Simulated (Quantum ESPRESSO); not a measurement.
# Bands by layer and vacuum level of monolayer T-NbTe2, part 2 of 7

How far below the vacuum do the levels of monolayer T-NbTe2 lie, and where along the normal do they sit? The plain 1×1 cell leaves out the charge-density wave that the real sheet forms. Spin–orbit coupling is left out of the bands unless a step names it.

Quantum ESPRESSO 7.5; DFT, PBEsol, plane waves, ultrasoft GBRV pseudopotentials, scalar-relativistic (the session's first sound run).

So far. Step 2 (The crystal that the slab is cut from): The run ends at a pressure of -3.20 GPa, with forces up to 0.11 eV/Å.

### Step 3. Relaxation

System of this step: NbTe2. The cell holds 3 atoms: 2 Te and 1 Nb. Cell: a = 3.720 Å, b = 3.720 Å, c = 18.637 Å, α = 90.0°, β = 90.0°, γ = 120.0°. It derives from NbTe2. How the cell was made: sheets cut from a layered crystal; 1 sheet. Regions: L1, 1 atom (1 Te); L2, 1 atom (1 Nb); L3, 1 atom (1 Te). Vacuum lies along c.

The cut or typed positions aren't at rest, and spectra shift with geometry, so the relaxation comes first. A dispersion term is on.

The input, relax.in:

```
&control
  calculation = 'relax'
  prefix = 'pes'
  outdir = './tmp'
  pseudo_dir = './pp'
  tprnfor = .true.
  nstep = 45
  forc_conv_thr = 0.00117
/
&system
  ibrav = 0
  nat = 3
  ntyp = 2
  ecutwfc = 40.0
  ecutrho = 200.0
  occupations = 'smearing'
  nbnd = 21
  smearing = 'fd'
  degauss = 0.00367
  vdw_corr = 'dft-d3'
  dftd3_version = 4
/
&electrons
  conv_thr = 1.8e-08
  mixing_beta = 0.3
  electron_maxstep = 120
  mixing_mode = 'local-TF'
/
&ions
/
ATOMIC_SPECIES
Te 127.6000 te_pbesol_v1.uspp.F.UPF
Nb 92.9064 nb_pbesol_v1.uspp.F.UPF
CELL_PARAMETERS angstrom
 3.720464079 0.000000000 0.000000000
 -1.860232040 3.222016407 0.000000000
 0.000000000 0.000000000 18.636577202
ATOMIC_POSITIONS crystal
Te 0.333333333 0.666666667 0.597565587
Nb 0.000000000 0.000000000 0.500000000
Te 0.666666667 0.333333333 0.402434413
K_POINTS automatic
12 12 1 0 0 0
```

The run is started by

```bash
OMP_NUM_THREADS=1 mpirun -n 4 pw.x -nk 4 -in relax.in > relax.out
```

What it wrote:

```text
[banner, memory and clock lines left out]
Program PWSCF v.7.5 starts

          URL

     Message from routine setup:
     using ibrav=0 with symmetry is DISCOURAGED, use correct ibrav instead

     G-vector sticks info

     bravais-lattice index     =            0
     lattice parameter (alat)  =       7.0307  a.u.
     unit-cell volume          =    1507.6052 (a.u.)^3
     number of atoms/cell      =            3
     number of atomic types    =            2
     number of electrons       =        25.00
     number of Kohn-Sham states=           21
     kinetic-energy cutoff     =      40.0000  Ry
     charge density cutoff     =     200.0000  Ry
     scf convergence threshold =      1.8E-08
     mixing beta               =       0.3000
     number of iterations used =            8  local-TF  mixing
     energy convergence thresh.=      1.0E-04
     force convergence thresh. =      1.2E-03
     Exchange-correlation= SLA  PW   PSX  PSC
                           (   1   4  10   8   0   0   0)
     nstep                     =           45

     celldm(1)=   7.030658  celldm(2)=   0.000000  celldm(3)=   0.000000
     celldm(4)=   0.000000  celldm(5)=   0.000000  celldm(6)=   0.000000

     crystal axes: (cart. coord. in units of alat)
               a(1) = (   1.000000   0.000000   0.000000 )
               a(2) = (  -0.500000   0.866025   0.000000 )
               a(3) = (   0.000000   0.000000   5.009208 )

     reciprocal axes: (cart. coord. in units 2 pi/alat)
               b(1) = (  1.000000  0.577350 -0.000000 )
               b(2) = (  0.000000  1.154701  0.000000 )
               b(3) = (  0.000000 -0.000000  0.199632 )

     PseudoPot. # 1 for Te read from file:
     ./pp/te_pbesol_v1.uspp.F.UPF
     Pseudo is Ultrasoft + core correction, Zval =  6.0
     Generated by new atomic code, or converted to UPF format
     Using radial grid of  891 points,  5 beta functions with:
                l(1) =   0
                l(2) =   0
                l(3) =   1
                l(4) =   1
                l(5) =   2
     Q(r) pseudized with  6 coefficients,  rinner =    1.800   1.800   1.800
                                                       1.800   1.800

     PseudoPot. # 2 for Nb read from file:
     ./pp/nb_pbesol_v1.uspp.F.UPF
     Pseudo is Ultrasoft + core correction, Zval = 13.0
     Generated by new atomic code, or converted to UPF format
     Using radial grid of  887 points,  6 beta functions with:
                l(1) =   0
                l(2) =   0
                l(3) =   1
                l(4) =   1
                l(5) =   2
                l(6) =   2
     Q(r) pseudized with  6 coefficients,  rinner =    1.000   1.000   1.000
                                                       1.000   1.000

     atomic species   valence    mass     pseudopotential
     Te                6.00   127.60000     Te( 1.00)
     Nb               13.00    92.90640     Nb( 1.00)

     12 Sym. Ops., with inversion, found

   Cartesian axes

     site n.     atom                  positions (alat units)
         1        Te     tau(   1) = (  -0.0000000   0.5773503   2.9933301  )
         2        Nb     tau(   2) = (   0.0000000   0.0000000   2.5046038  )
         3        Te     tau(   3) = (   0.5000000   0.2886751   2.0158775  )

     DFT-D3 Dispersion Correction (3-body terms):
       Reference C6 values for interpolation:

         atom   Coordination number   C6
         Nb         0.000          2950.50
         Nb         1.954          1161.16
         Nb         2.922           857.79
         Te         0.000           851.07
         Te         0.981           850.20
         Te         1.964           837.16

       Values used:

         atom   Coordination number  R0_AB[au]  C6      C8
         Te         3.819            3.676    837.16  84978.05
         Nb         7.673            3.647    857.79 111659.18
         Te         3.819            3.676    837.16  84978.05

         Molecular C6 ( Ry / a.u.^6 ) =      7587.67

     number of k points=    19  Fermi-Dirac smearing, width (Ry)=  0.0037
                       cart. coord. in units 2pi/alat
        k(    1) = (   0.0000000   0.0000000   0.0000000), wk =   0.0138889
        k(    2) = (   0.0000000   0.0962250   0.0000000), wk =   0.0833333
        k(    3) = (   0.0000000   0.1924501   0.0000000), wk =   0.0833333
        k(    4) = (   0.0000000   0.2886751   0.0000000), wk =   0.0833333
        k(    5) = (   0.0000000   0.3849002   0.0000000), wk =   0.0833333
        k(    6) = (   0.0000000   0.4811252   0.0000000), wk =   0.0833333
        k(    7) = (   0.0000000  -0.5773503   0.0000000), wk =   0.0416667
        k(    8) = (   0.0833333   0.1443376   0.0000000), wk =   0.0833333
        k(    9) = (   0.0833333   0.2405626   0.0000000), wk =   0.1666667
        k(   10) = (   0.0833333   0.3367877   0.0000000), wk =   0.1666667
        k(   11) = (   0.0833333   0.4330127   0.0000000), wk =   0.1666667
        k(   12) = (   0.0833333   0.5292377   0.0000000), wk =   0.1666667
        k(   13) = (   0.1666667   0.2886751   0.0000000), wk =   0.0833333
        k(   14) = (   0.1666667   0.3849002   0.0000000), wk =   0.1666667
        k(   15) = (   0.1666667   0.4811252   0.0000000), wk =   0.1666667
        k(   16) = (   0.1666667   0.5773503   0.0000000), wk =   0.0833333
        k(   17) = (   0.2500000   0.4330127   0.0000000), wk =   0.0833333
        k(   18) = (   0.2500000   0.5292377   0.0000000), wk =   0.1666667
        k(   19) = (   0.3333333   0.5773503   0.0000000), wk =   0.0277778

     Dense  grid:    72027 G-vectors     FFT dimensions: (  32,  32, 160)

     Smooth grid:    51531 G-vectors     FFT dimensions: (  30,  30, 144)

     Initial potential from superposition of free atoms

     starting charge      24.9971, renormalised to      25.0000

     negative rho (up, down):  2.089E-03 0.000E+00
     Starting wfcs are   21 randomized atomic wfcs

     per-process dynamical memory:    62.7 Mb

     Self-consistent Calculation

     iteration #  1     ecut=    40.00 Ry     beta= 0.30
     Davidson diagonalization with overlap
     ethr =  1.00E-02,  avg # of iterations =  7.7

     Threshold (ethr) on eigenvalues was too large:
     Diagonalizing with lowered threshold

     Davidson diagonalization with overlap
     ethr =  9.87E-04,  avg # of iterations =  1.1

     negative rho (up, down):  1.495E-03 0.000E+00

     total energy              =    -170.97480446 Ry
     estimated scf accuracy    <       0.25658959 Ry

     iteration #  2     ecut=    40.00 Ry     beta= 0.30
[...]
iteration #  9     ecut=    40.00 Ry     beta= 0.30
[...]
End of self-consistent calculation

[...]
k = 0.0000-0.5774 0.0000 (  6464 PWs)   bands (ev):

[...]
the Fermi energy is     0.3158 ev

!    total energy              =    -170.94867474 Ry
     estimated scf accuracy    <          1.9E-10 Ry
     smearing contrib. (-TS)   =      -0.00154564 Ry
     internal energy E=F+TS    =    -170.94712910 Ry

     The total energy is F=E-TS. E is the sum of the following terms:
     one-electron contribution =    -634.01338116 Ry
     hartree contribution      =     318.17685877 Ry
     xc contribution           =     -46.98290838 Ry
     ewald contribution        =     191.94324846 Ry
     DFT-D3 Dispersion         =      -0.07094679 Ry

     convergence has been achieved in   9 iterations

[...]
Forces acting on atoms (cartesian axes, Ry/au):

     atom    1 type  1   force =    -0.00000000    0.00000000   -0.00218084
     atom    2 type  2   force =     0.00000000   -0.00000000    0.00000000
     atom    3 type  1   force =     0.00000000    0.00000000    0.00218084

     Total force =     0.003084     Total SCF correction =     0.000006
     Energy error            =      1.6E-04 Ry
     Gradient error          =      2.2E-03 Ry/Bohr

     number of scf cycles    =   4
     number of bfgs steps    =   3

     energy             old  =    -170.9485166525 Ry
     energy             new  =    -170.9486747387 Ry

     CASE: energy            _new < energy            _old

     new trust radius        =       0.0100091810 bohr
     new conv_thr            =       0.0000000003 Ry

ATOMIC_POSITIONS (crystal)
Te               0.3333333330        0.6666666670        0.5960740209
Nb               0.0000000000       -0.0000000000        0.5000000000
Te               0.6666666670        0.3333333330        0.4039259791

     XML data file
     NEW-OLD atomic charge density approx. for the potential

[...]
per-process dynamical memory:    90.6 Mb

     Self-consistent Calculation

     iteration #  1     ecut=    40.00 Ry     beta= 0.30
     Davidson diagonalization with overlap
     ethr =  1.00E-06,  avg # of iterations =  3.1

     Threshold (ethr) on eigenvalues was too large:
     Diagonalizing with lowered threshold

     Davidson diagonalization with overlap
     ethr =  5.65E-08,  avg # of iterations =  2.1

     negative rho (up, down):  2.216E-03 0.000E+00

     total energy              =    -170.94869662 Ry
     estimated scf accuracy    <       0.00001523 Ry

     iteration #  2     ecut=    40.00 Ry     beta= 0.30
     Davidson diagonalization with overlap
     ethr =  6.09E-08,  avg # of iterations =  1.0

     negative rho (up, down):  2.214E-03 0.000E+00

     total energy              =    -170.94869578 Ry
     estimated scf accuracy    <       0.00000536 Ry

     iteration #  3     ecut=    40.00 Ry     beta= 0.30
     Davidson diagonalization with overlap
     ethr =  2.15E-08,  avg # of iterations =  1.6

     negative rho (up, down):  2.215E-03 0.000E+00

     total energy              =    -170.94869631 Ry
     estimated scf accuracy    <       0.00000021 Ry

     iteration #  4     ecut=    40.00 Ry     beta= 0.30
     Davidson diagonalization with overlap
     ethr =  8.34E-10,  avg # of iterations =  2.0

     negative rho (up, down):  2.215E-03 0.000E+00

     total energy              =    -170.94869633 Ry
     estimated scf accuracy    <       0.00000006 Ry

     iteration #  5     ecut=    40.00 Ry     beta= 0.30
     Davidson diagonalization with overlap
     ethr =  2.35E-10,  avg # of iterations =  2.0

     negative rho (up, down):  2.215E-03 0.000E+00

     total energy              =    -170.94869633 Ry
     estimated scf accuracy    <          6.6E-09 Ry

     iteration #  6     ecut=    40.00 Ry     beta= 0.30
     Davidson diagonalization with overlap
     ethr =  2.64E-11,  avg # of iterations =  2.2

     negative rho (up, down):  2.215E-03 0.000E+00

     total energy              =    -170.94869633 Ry
     estimated scf accuracy    <          1.4E-09 Ry

     iteration #  7     ecut=    40.00 Ry     beta= 0.30
     Davidson diagonalization with overlap
     ethr =  5.77E-12,  avg # of iterations =  2.0

     negative rho (up, down):  2.218E-03 0.000E+00

     End of self-consistent calculation

[...]
k = 0.0000-0.5774 0.0000 (  6464 PWs)   bands (ev):

[...]
k = 0.0833 0.5292 0.0000 (  6449 PWs)   bands (ev):

[...]
3.9386   4.9971   5.4887   6.6283   6.9543

          k = 0.1667 0.2887 0.0000 (  6443 PWs)   bands (ev):

[...]
3.6341   5.2946   5.7883   6.2878   7.1178

          k = 0.1667 0.3849 0.0000 (  6442 PWs)   bands (ev):

[...]
4.0060   5.8119   6.0623   6.5161   6.7438

          k = 0.1667 0.4811 0.0000 (  6459 PWs)   bands (ev):

[...]
4.1085   5.4543   6.0772   6.6200   7.1489

          k = 0.1667 0.5774 0.0000 (  6473 PWs)   bands (ev):

   -54.9759 -31.1772 -31.1139 -31.0018 -10.4221 -10.2005  -4.6824  -3.7690
    -2.7013  -2.4574  -2.0906  -1.6999   0.5776   1.7674   1.9909   2.9804
     3.9136   5.5487   5.6921   7.0620   7.4937

          k = 0.2500 0.4330 0.0000 (  6457 PWs)   bands (ev):

   -54.9764 -31.1645 -31.1182 -31.0034 -10.4377 -10.3922  -4.1095  -3.7427
    -2.6901  -2.5156  -2.4597  -1.6796   1.0437   1.2313   2.0593   2.5691
     4.1760   5.7886   6.1255   6.6092   7.0665

          k = 0.2500 0.5292 0.0000 (  6470 PWs)   bands (ev):

   -54.9756 -31.1655 -31.1307 -31.0009 -10.3097 -10.2210  -4.2923  -3.7609
    -3.1285  -2.5560  -2.2761  -1.9544   1.0267   1.5179   1.8686   2.8596
     3.9006   5.5069   6.2450   6.8458   7.7449

          k = 0.3333 0.5774 0.0000 (  6501 PWs)   bands (ev):

   -54.9753 -31.1506 -31.1506 -31.0000 -10.2113 -10.2113  -3.8977  -3.7710
    -3.7710  -2.5115  -2.1870  -2.1870   1.4330   1.4728   1.4728   3.3796
     3.3796   5.3335   6.8981   6.8981   7.3604

     the Fermi energy is     0.3159 ev

!    total energy              =    -170.94869633 Ry
     estimated scf accuracy    <          2.3E-10 Ry
     smearing contrib. (-TS)   =      -0.00153465 Ry
     internal energy E=F+TS    =    -170.94716168 Ry

     The total energy is F=E-TS. E is the sum of the following terms:
     one-electron contribution =    -634.92610559 Ry
     hartree contribution      =     318.63302793 Ry
     xc contribution           =     -46.98937797 Ry
     ewald contribution        =     192.40630405 Ry
     DFT-D3 Dispersion         =      -0.07101011 Ry

     convergence has been achieved in   7 iterations

     negative rho (up, down):  2.218E-03 0.000E+00

     Forces acting on atoms (cartesian axes, Ry/au):

     atom    1 type  1   force =     0.00000000    0.00000000    0.00002527
     atom    2 type  2   force =     0.00000000   -0.00000000    0.00000000
     atom    3 type  1   force =    -0.00000000   -0.00000000   -0.00002527

     Total force =     0.000036     Total SCF correction =     0.000021
     SCF correction compared to forces is large: reduce conv_thr to get better values
     Energy error            =      2.2E-05 Ry
     Gradient error          =      2.5E-05 Ry/Bohr

     bfgs converged in   5 scf cycles and   4 bfgs steps
     (criteria: energy <  1.0E-04 Ry, force <  1.2E-03 Ry/Bohr)

     End of BFGS Geometry Optimization

     Final energy             =    -170.9486963326 Ry

     File ./tmp/pes.bfgs deleted, as requested
Begin final coordinates

ATOMIC_POSITIONS (crystal)
Te               0.3333333330        0.6666666670        0.5960740209
Nb               0.0000000000       -0.0000000000        0.5000000000
Te               0.6666666670        0.3333333330        0.4039259791
End final coordinates

     XML data file, charge density, pseudopotentials, collected wavefunctions

                                        0.00s GPU  (     841 calls)
```

Run time: 41 s. Hardware: 4 MPI ranks of Intel Xeon 6975P-C (Granite Rapids), shared host.

Step by step:

```csv
step,energy less that of the first step (eV),largest force (eV/Å)
1,0.0000,0.2915
2,-0.0031,0.2298
3,-0.0057,0.1609
4,-0.0079,0.0561
5,-0.0081,0.0006
```

The atoms that moved most (Å):

```csv
atom,dx,dy,dz,length
Te3,0.000,0.000,0.028,0.028
Te1,0.000,0.000,-0.028,0.028
```

Final coordinates:

```cif
data_structure
_symmetry_space_group_name_H-M 'P 1'
_symmetry_Int_Tables_number 1
_cell_length_a 3.7205
_cell_length_b 3.7205
_cell_length_c 18.6366
_cell_angle_alpha 90.000
_cell_angle_beta 90.000
_cell_angle_gamma 120.000
_cell_volume 223.40
loop_
_atom_site_label
_atom_site_type_symbol
_atom_site_fract_x
_atom_site_fract_y
_atom_site_fract_z
_atom_site_occupancy
Te1 Te 0.33333 0.66667 0.59607 1
Nb2 Nb 0.00000 0.00000 0.50000 1
Te3 Te 0.66667 0.33333 0.40393 1
```

This step gave:

| Item | Value |
| --- | --- |
| free energy | -2325.8755 eV |
| Fermi energy | 0.3159 eV |

The relaxation ends 2.7 meV an atom lower, with a largest force of 6.5e-4 eV/Å.

[end of part 2 of 7]

[Logs are printed without paths, hosts, clocks, repeated set-up lines and the standing remarks that a program may print on its own settings, such as how far it seeks lower states.]

[Hosts, paths, dates, database ids (printed as entryN), source tags and the programs' standing remarks are cut or masked in the printed files.]

[Maps of the electrostatic potential energy from the unnamed code leave out the sawtooth potential of an applied field or a dipole correction, so their vacuum need not be flat; work functions include it.]
